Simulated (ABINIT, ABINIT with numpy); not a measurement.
# AlN (scaled on purpose to 1.04 of the tabulated volume): electron–phonon self-energy of the band edges in ABINIT, part 2 of 2

Wanted: Fan–Migdal and Debye–Waller terms at the band edges of AlN (scaled on purpose to 1.04 of the tabulated volume), and their convergence with the wavevector mesh.

ABINIT 10.8.3; DFT LDA, scalar-relativistic, plane waves, PseudoDojo norm-conserving pseudopotentials.

So far. Step 6 (Self-energy, k-mesh 8×8×8, fine mesh 8×8×8): On the mass shell the zero-point shift moves by +198 meV from the mesh before. Step 7 (The electron–phonon self-energy, k-mesh 16×16×16, fine …): On the mass shell the zero-point shift moves by +70 meV from the mesh before.

## 8. Bands for the sum, k-mesh 24×24×24

The geometry of step 4 again, with the k-mesh changed.

Input file nscf24_14.abi:

```
# bands on the mesh of the sum
iscf -2
getden_filepath "gso_DEN"
tolwfr 1.0d-16
nbdbuf 4
prtwf 1

# basis, mesh and filling
ecut 42.0
ngkpt 24 24 24
nshiftk 1
shiftk 0.0 0.0 0.0
istwfk *1
occopt 1
nband 18
nstep 100
diemac 9.0
prtebands 0
prtgsr 0

# cell and atoms
acell 5.508751493 5.508751493 5.508751493
rprim 
    -0.7071067812 0.0 0.7071067812
    0.0 0.7071067812 0.7071067812
    -0.7071067812 0.7071067812 0.0
ntypat 2
znucl 13 7
natom 2
typat 1 2
xred 
    0.5 0.5 0.5
    0.0 0.0 0.0
pp_dirpath "./pseudo"
pseudos "Al.upf, N.upf"
```

The mesh is denser.

Run with:

```sh
OMP_NUM_THREADS=1 mpirun -n 4 abinit nscf24_14.abi > nscf24_14.log
```

Numbers of over 12 decimals in the logs are rounded to 6 here.

Log:

```text
- input  file    -> nscf24_14.abi
- output file    -> nscf24_14.abo
- root for input  files -> nscf24_14i
- root for output files -> nscf24_14o

 Symmetries : space group Fm -3 m (#225); Bravais cF (face-center cubic)
================================================================================
 Values of the parameters that define the memory need of the present run
     intxc =       0    ionmov =       0      iscf =      -2    lmnmax =       6
     lnmax =       6     mgfft =      36  mpssoang =       3    mqgrid =    3001
[...]
[...]
                       outvars : Printing only first  50 k-points.
           xangst     -2.0612910428E+00  2.0612910428E+00  2.0612910428E+00
[...]
xcart     -3.8952755366E+00  3.8952755366E+00  3.8952755366E+00
                       0.0000000000E+00  0.0000000000E+00  0.0000000000E+00
             xred      5.0000000000E-01  5.0000000000E-01  5.0000000000E-01
                       0.0000000000E+00  0.0000000000E+00  0.0000000000E+00
            znucl       13.00000    7.00000

================================================================================
```

Run time: 96 s. Hardware: 4 MPI ranks of Intel Xeon at 2.70GHz, shared host; peak memory 0.12 GiB.

## 9. The electron–phonon self-energy, k-mesh 24×24×24, fine mesh 24×24×24

A denser mesh for the sum, with the potentials interpolated from the coarse one.

Input file eph_q24.abi:

```
# electron-phonon self-energy
optdriver 7
eph_task 4
getddb_filepath "merged_DDB"
getdvdb_filepath "merged_DVDB"
getwfk_filepath "nscf24_14o_WFK"
getpot_filepath "gso_POT"
ddb_ngqpt 4 4 4
eph_ngqpt_fine 24 24 24
eph_stern 1
eph_intmeth 1
zcut 0.01 eV
tmesh 0.0 100.0 9
gw_qprange 0
symsigma 1
eph_frohl_ntheta 12
nfreqsp 241
freqspmax 2.4 eV
prtphdos 0
mixprec 1
boxcutmin 1.1
tolwfr 1.0d-14

# basis, mesh and filling
ecut 42.0
ngkpt 24 24 24
nshiftk 1
shiftk 0.0 0.0 0.0
istwfk *1
occopt 1
nband 14
nstep 100
diemac 9.0
prtebands 0
prtgsr 0

# cell and atoms
acell 5.508751493 5.508751493 5.508751493
rprim 
    -0.7071067812 0.0 0.7071067812
    0.0 0.7071067812 0.7071067812
    -0.7071067812 0.7071067812 0.0
ntypat 2
znucl 13 7
natom 2
typat 1 2
xred 
    0.5 0.5 0.5
    0.0 0.0 0.0
pp_dirpath "./pseudo"
pseudos "Al.upf, N.upf"
```

Run with:

```sh
OMP_NUM_THREADS=1 mpirun -n 4 abinit eph_q24.abi > eph_q24.log
```

Log:

```text
- input  file    -> eph_q24.abi
- output file    -> eph_q24.abo
- root for input  files -> eph_q24i
- root for output files -> eph_q24o

 Symmetries : space group Fm -3 m (#225); Bravais cF (face-center cubic)
================================================================================
 Values of the parameters that define the memory need of the present run
     intxc =       0    ionmov =       0      iscf =       7    lmnmax =       6
     lnmax =       6     mgfft =      18  mpssoang =       3    mqgrid =    3001
[...]
tolwfr      1.00000000E-14
            tmesh      0.00000000E+00  1.00000000E+02  9.00000000E+00
            typat      1  2
           xangst     -2.0612910428E+00  2.0612910428E+00  2.0612910428E+00
[...]
xcart     -3.8952755366E+00  3.8952755366E+00  3.8952755366E+00
                       0.0000000000E+00  0.0000000000E+00  0.0000000000E+00
             xred      5.0000000000E-01  5.0000000000E-01  5.0000000000E-01
                       0.0000000000E+00  0.0000000000E+00  0.0000000000E+00
             zcut      3.67493222E-04 Hartree
            znucl       13.00000    7.00000

================================================================================
```

Elapsed: 1.9 min, on 4 MPI ranks; peak memory 0.16 GiB; 7.7 min of CPU time.

Bands 1 to 4 are filled; E_QP and Z are left blank where the level sits near a pole and the linearised equation fails. Self energy, by row:

```csv
T (K),k1,k2,k3,band,E_KS (eV),E_QP (eV),E_QP - E_KS (eV),Re Sigma(E_KS) (eV),Im Sigma(E_KS) (eV),Z,Fan-Migdal (eV),Debye-Waller (eV)
0,0,0,0,2,8.747,8.864,0.117,0.188,-0.006,0.62,-2.943,3.131
0,0,0,0,3,8.747,8.864,0.117,0.188,-0.006,0.62,-2.943,3.131
0,0,0,0,4,8.747,8.864,0.117,0.188,-0.006,0.62,-2.943,3.131
0,0,0,0,5,13.71,13.5,-0.205,-0.248,-0.003,0.826,-0.627,0.379
300,0,0,0,2,8.747,8.865,0.118,0.2,-0.012,0.589,-4.113,4.312
300,0,0,0,3,8.747,8.865,0.118,0.2,-0.012,0.589,-4.113,4.312
300,0,0,0,4,8.747,8.865,0.118,0.2,-0.012,0.589,-4.113,4.312
300,0,0,0,5,13.71,13.47,-0.231,-0.294,-0.005,0.785,-0.834,0.54
600,0,0,0,2,8.747,8.868,0.121,0.241,-0.039,0.501,-6.793,7.034
600,0,0,0,3,8.747,8.868,0.121,0.241,-0.039,0.501,-6.793,7.034
600,0,0,0,4,8.747,8.868,0.121,0.241,-0.039,0.501,-6.793,7.034
600,0,0,0,5,13.71,13.45,-0.259,-0.436,-0.013,0.594,-1.33,0.895
0,0.5,0.5,0,3,6.089,-,-,0.115,-0.183,-,-2.017,2.133
0,0.5,0.5,0,4,6.089,-,-,0.115,-0.183,-,-2.017,2.133
0,0.5,0.5,0,5,12.69,12.57,-0.124,-0.147,-0.002,0.845,-0.29,0.143
300,0.5,0.5,0,3,6.089,-,-,0.103,-0.213,-,-2.839,2.941
300,0.5,0.5,0,4,6.089,-,-,0.103,-0.213,-,-2.839,2.941
300,0.5,0.5,0,5,12.69,12.56,-0.133,-0.168,-0.005,0.791,-0.412,0.243
600,0.5,0.5,0,3,6.089,-,-,0.086,-0.304,-,-4.716,4.801
600,0.5,0.5,0,4,6.089,-,-,0.086,-0.304,-,-4.716,4.801
600,0.5,0.5,0,5,12.69,12.55,-0.142,-0.251,-0.029,0.564,-0.683,0.432
```

Non-adiabatic Allen-Heine-Cardona theory, fixed cell. Table of shift of the fundamental gap, on the mass shell by temperature:

```csv
temperature (K),"shift of the fundamental gap, on the mass shell (meV)"
0,-335
100,-337
200,-347
300,-368
400,-402
500,-444
600,-492
700,-545
800,-600
```

On the mass shell the zero-point shift moves by +11 meV from the mesh before.

## 10. Self-energy on 24×24×24, no Fröhlich term, k-mesh 24×24×24, fine mesh 24×24×24

eph_q24-nofrohl.abi, as its differences from eph_q24.abi of step 9:

```diff
@@ -15,3 +15,3 @@
 symsigma 1
-eph_frohl_ntheta 12
+eph_frohl_ntheta 0
 nfreqsp 241
```

Run with:

```sh
OMP_NUM_THREADS=1 mpirun -n 4 abinit eph_q24-nofrohl.abi > eph_q24-nofrohl.log
```

Log:

```text
- input  file    -> eph_q24-nofrohl.abi
- output file    -> eph_q24-nofrohl.abo
- root for input  files -> eph_q24-nofrohli
- root for output files -> eph_q24-nofrohlo

 Symmetries : space group Fm -3 m (#225); Bravais cF (face-center cubic)
================================================================================
 Values of the parameters that define the memory need of the present run
     intxc =       0    ionmov =       0      iscf =       7    lmnmax =       6
     lnmax =       6     mgfft =      18  mpssoang =       3    mqgrid =    3001
[...]
tolwfr      1.00000000E-14
            tmesh      0.00000000E+00  1.00000000E+02  9.00000000E+00
            typat      1  2
           xangst     -2.0612910428E+00  2.0612910428E+00  2.0612910428E+00
[...]
xcart     -3.8952755366E+00  3.8952755366E+00  3.8952755366E+00
                       0.0000000000E+00  0.0000000000E+00  0.0000000000E+00
             xred      5.0000000000E-01  5.0000000000E-01  5.0000000000E-01
                       0.0000000000E+00  0.0000000000E+00  0.0000000000E+00
             zcut      3.67493222E-04 Hartree
            znucl       13.00000    7.00000

================================================================================
```

Run time: 2.1 min. Hardware: 4 MPI ranks; peak memory 0.16 GiB; 8.2 min of CPU time.

Numbers from this step:

```
zero-point shift, linearised       : -178 meV
zero-point shift on the mass shell : -250 meV
valence shift                      : 145 meV, on the mass shell, 0 K
conduction shift                   : -105 meV, on the mass shell, 0 K
gap shift at 300 K                 : -283 meV
```

Bands 1 to 4 are filled; E_QP and Z are left blank where the level sits near a pole and the linearised equation fails. Self energy, by row:

```csv
T (K),k1,k2,k3,band,E_KS (eV),E_QP (eV),E_QP - E_KS (eV),Re Sigma(E_KS) (eV),Im Sigma(E_KS) (eV),Z,Fan-Migdal (eV),Debye-Waller (eV)
0,0,0,0,2,8.747,8.837,0.09,0.145,-0.006,0.62,-2.986,3.131
0,0,0,0,3,8.747,8.837,0.09,0.145,-0.006,0.62,-2.986,3.131
0,0,0,0,4,8.747,8.837,0.09,0.145,-0.006,0.62,-2.986,3.131
0,0,0,0,5,13.71,13.54,-0.17,-0.205,-0.003,0.826,-0.584,0.379
300,0,0,0,2,8.747,8.84,0.092,0.157,-0.012,0.589,-4.156,4.312
300,0,0,0,3,8.747,8.84,0.092,0.157,-0.012,0.589,-4.156,4.312
300,0,0,0,4,8.747,8.84,0.092,0.157,-0.012,0.589,-4.156,4.312
300,0,0,0,5,13.71,13.51,-0.197,-0.251,-0.005,0.785,-0.791,0.54
600,0,0,0,2,8.747,8.847,0.099,0.199,-0.039,0.501,-6.835,7.034
600,0,0,0,3,8.747,8.847,0.099,0.199,-0.039,0.501,-6.835,7.034
600,0,0,0,4,8.747,8.847,0.099,0.199,-0.039,0.501,-6.835,7.034
600,0,0,0,5,13.71,13.47,-0.233,-0.393,-0.013,0.594,-1.288,0.895
0,0.5,0.5,0,3,6.089,-,-,0.073,-0.183,-,-2.06,2.133
0,0.5,0.5,0,4,6.089,-,-,0.073,-0.183,-,-2.06,2.133
0,0.5,0.5,0,5,12.69,12.6,-0.088,-0.105,-0.002,0.845,-0.247,0.143
300,0.5,0.5,0,3,6.089,-,-,0.06,-0.213,-,-2.882,2.941
300,0.5,0.5,0,4,6.089,-,-,0.06,-0.213,-,-2.882,2.941
300,0.5,0.5,0,5,12.69,12.59,-0.099,-0.126,-0.005,0.791,-0.369,0.243
600,0.5,0.5,0,3,6.089,-,-,0.043,-0.304,-,-4.758,4.801
600,0.5,0.5,0,4,6.089,-,-,0.043,-0.304,-,-4.758,4.801
600,0.5,0.5,0,5,12.69,12.57,-0.118,-0.209,-0.029,0.564,-0.64,0.432
```

Non-adiabatic Allen-Heine-Cardona theory, fixed cell. Table of shift of the fundamental gap, on the mass shell by temperature:

```csv
temperature (K),"shift of the fundamental gap, on the mass shell (meV)"
0,-250
100,-252
200,-261
300,-283
400,-316
500,-359
600,-408
700,-459
800,-514
```

This run: without the analytic Froehlich term at the zone centre.

Side by side:

```csv
quantity,this run,reference run on the same mesh,difference
zero-point shift on the mass shell (meV),-250,-335,85
"valence shift (meV, on the mass shell, 0 K)",145,188,-43
"conduction shift (meV, on the mass shell, 0 K)",-105,-147,42
gap shift at 300 K (meV),-283,-368,85
```

The two runs differ clearly in the conduction shift: -105 meV, on the mass shell, 0 K against -147 meV, on the mass shell, 0 K.

## 11. Convergence with the mesh

This step: DFT LDA, scalar-relativistic, plane waves, PseudoDojo norm-conserving pseudopotentials (ABINIT with numpy post-processing).

Hardware: a CPU of Intel Xeon at 2.70GHz, shared host.

Fundamental gap on each mesh; potentials interpolated from the coarse mesh. Series, by row:

```csv
mesh of the sum,Kohn-Sham gap (eV),"zero-point shift, linearised quasiparticle equation (meV)",zero-point shift on the mass shell (meV),the same without the Froehlich term at the zone centre (meV),shift at 300 K on the mass shell (meV),CPU time with the phonons (s)
4x4x4,3.944,-576,-614,-100,-632,4903
8x8x8,3.944,-364,-416,-160,-442,4953
16x16x16,3.944,-268,-346,-218,-376,5234
24x24x24,3.944,-241,-335,-250,-368,5703
```

## 12. Summary of results

```yaml
kohn_sham_gap: 3.94 eV
zero_point_shift_of_the_gap_4x4x4_wavevectors: -614 meV on the mass shell, -576 meV linearised
zero_point_shift_of_the_gap_8x8x8_wavevectors: -416 meV on the mass shell, -364 meV linearised
zero_point_shift_of_the_gap_16x16x16_wavevectors: -346 meV on the mass shell, -268 meV linearised
zero_point_shift_of_the_gap_24x24x24_wavevectors: -335 meV on the mass shell, -241 meV linearised
shift_at_300_k_densest_mesh: -368 meV
```

Zero-point motion shifts the gap of AlN (scaled on purpose to 1.04 of the tabulated volume) by -335 meV on the densest mesh, 8 % of the Kohn–Sham gap, and heating to 300 K adds -33 meV. The cell is of space group Fm-3m, at a pressure of -20 GPa at this level. On the densest mesh the valence top moves by +188 meV and the conduction bottom by -147 meV at 0 K. The last refinement of the mesh changed the shift by +11 meV, which is small against the shift. A quasiparticle weight far from one shows that the linearised equation is unreliable here; the on-shell value is the steadier one. The Fröhlich pole makes the plain sum converge as a + b/N at large N. The last two meshes, N = 16 and 24, extrapolate to a = -314 meV, against -335 meV with the analytic term on the densest mesh; coarser meshes do not yet follow the law. Without the analytic Fröhlich term at the zone centre the densest mesh gives -250 meV against -335 meV with it. The difference is the size of the analytic term on this mesh. Thermal expansion and anharmonic terms are left out, and cutoffs and meshes are modest. On the mass shell means the self-energy taken at the Kohn–Sham level; linearised means that value times the weight Z.

[Launcher and loader lines and one remark on files are left out of these logs.]

[Logs are printed without paths, hosts, clocks, repeated set-up lines and the standing remarks that a program may print on its own settings, such as how far it seeks lower states.]

[Hosts, paths, dates, database ids (printed as entryN), source tags and the programs' standing remarks are cut or masked in the printed files.]
